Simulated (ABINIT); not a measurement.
A series of runs on B2O3 (Cmc2_1).

```xyz
10
Lattice="3.9087 -2.3092 0.0000 3.9087 2.3092 0.0000 0.0000 0.0000 4.1334" Properties=species:S:1:pos:R:3 pbc="T T T"
B     1.2899   -0.7364    1.7865
B     6.5274    0.7364    3.8532
B     1.2899    0.7364    3.8532
B     6.5274   -0.7364    1.7865
O     3.9087    1.1772    2.0659
O     3.9087   -1.1772    4.1327
O     6.1821    0.6018    2.4039
O     1.6352   -0.6018    0.3372
O     6.1821   -0.6018    0.3372
O     1.6352    0.6018    2.4039
```

The cell and positions are those that the Materials Project relaxed with its own functionals (PBE, PBE+U or r2SCAN), kept fixed.

G0W0 on PBEsol (3×3×2 mesh, Godby-Needs plasmon pole), bands and screening cutoff raised together. Program: ABINIT 10.8.3.

```csv
run,1000 / bands,G0W0 gap (eV)
"366 bands, screening to 201.4 eV",2.732,11.249
"260 bands, screening to 157 eV",3.846,11.182
"183 bands, screening to 120.8 eV",5.464,11.087
"127 bands, screening to 90.6 eV",7.874,11.036
"66 bands, screening to 50.3 eV",15.15,11.318
```

Question: Fit the values against 1000 / bands by a straight line and predict the withheld run, 91 bands, screening to 68.6 eV (1000 / bands = 10.99). How good is the prediction?

Least squares: the means are x = 7.014 and y = 11.174 eV; Σ(x − x̄)(y − ȳ) = 0.8415 and Σ(x − x̄)² = 97.73, so the slope is 0.00861.

G0W0: 11.114 +0.00861 x eV, with an r.m.s. residual of 0.096 eV. It predicts 11.209 eV; the run gave 11.109 eV, a miss of −0.100 eV, 35 % of the range of the series. The form is too simple for this series: the cheapest rung is not yet where the law holds.

With all rows in place the slope between neighbours lies between -0.06015 and +0.05021, so the series is no line and its intercept is not to be trusted.

Limits: not at the basis limit; coarse k mesh.

Wall times in the study that this comes from, which may hold more runs than are used here (ABINIT, PBEsol, B2O3, 10 atoms, cutoff 36 Ha), all on 4 MPI ranks of Arm Neoverse V2, shared host:

| run | k-mesh | bands | screening cutoff | frequencies | wall time |
| --- | --- | --- | --- | --- | --- |
| SCF | 6×6×6 | – | – | – | 92 s |
| states at fixed density | 3×3×2 | 402 | – | – | 4 min |
| screening | 3×3×2 | 66 | 1.9 Ha | plasmon pole | 23 s |
| G0W0 self-energy | 3×3×2 | 66 | 1.9 Ha | plasmon pole | 3.4 s |
| screening | 3×3×2 | 91 | 2.5 Ha | plasmon pole | 33 s |
| G0W0 self-energy | 3×3×2 | 91 | 2.5 Ha | plasmon pole | 3.8 s |
| screening | 3×3×2 | 127 | 3.3 Ha | plasmon pole | 53 s |
| G0W0 self-energy | 3×3×2 | 127 | 3.3 Ha | plasmon pole | 5.4 s |
| screening | 3×3×2 | 183 | 4.4 Ha | plasmon pole | 79 s |
| G0W0 self-energy | 3×3×2 | 183 | 4.4 Ha | plasmon pole | 9.2 s |
| screening | 3×3×2 | 260 | 5.8 Ha | plasmon pole | 2.3 min |
| G0W0 self-energy | 3×3×2 | 260 | 5.8 Ha | plasmon pole | 22 s |
| screening | 3×3×2 | 366 | 7.4 Ha | plasmon pole | 3.7 min |
| G0W0 self-energy | 3×3×2 | 366 | 7.4 Ha | plasmon pole | 55 s |

Each time is that of one step. Some steps read the files of earlier runs, which need not all be listed here.

[Paths, hosts, dates, memory and timing lines, banners, echoed tables and standing remarks are left out of the program output.]

[Logs are printed without paths, hosts, clocks, repeated set-up lines and the standing remarks that a program may print on its own settings, such as how far it seeks lower states.]

[Runs of the session that timed out or met a known fault of the program may be left out.]

[Hosts, paths, dates, database ids (printed as entryN), source tags and the programs' standing remarks are cut or masked in the printed files.]

[G0W0 gaps are taken among the corrected bands and points alone; a level outside them can change the order at an edge.]

[Where the unnamed code stands beside ABINIT at settings called matched, ABINIT's density can come from a denser mesh and the files from another edition; pairs whose starting gaps differed by over 0.03 eV were left out, so agreement reads better than it is.]
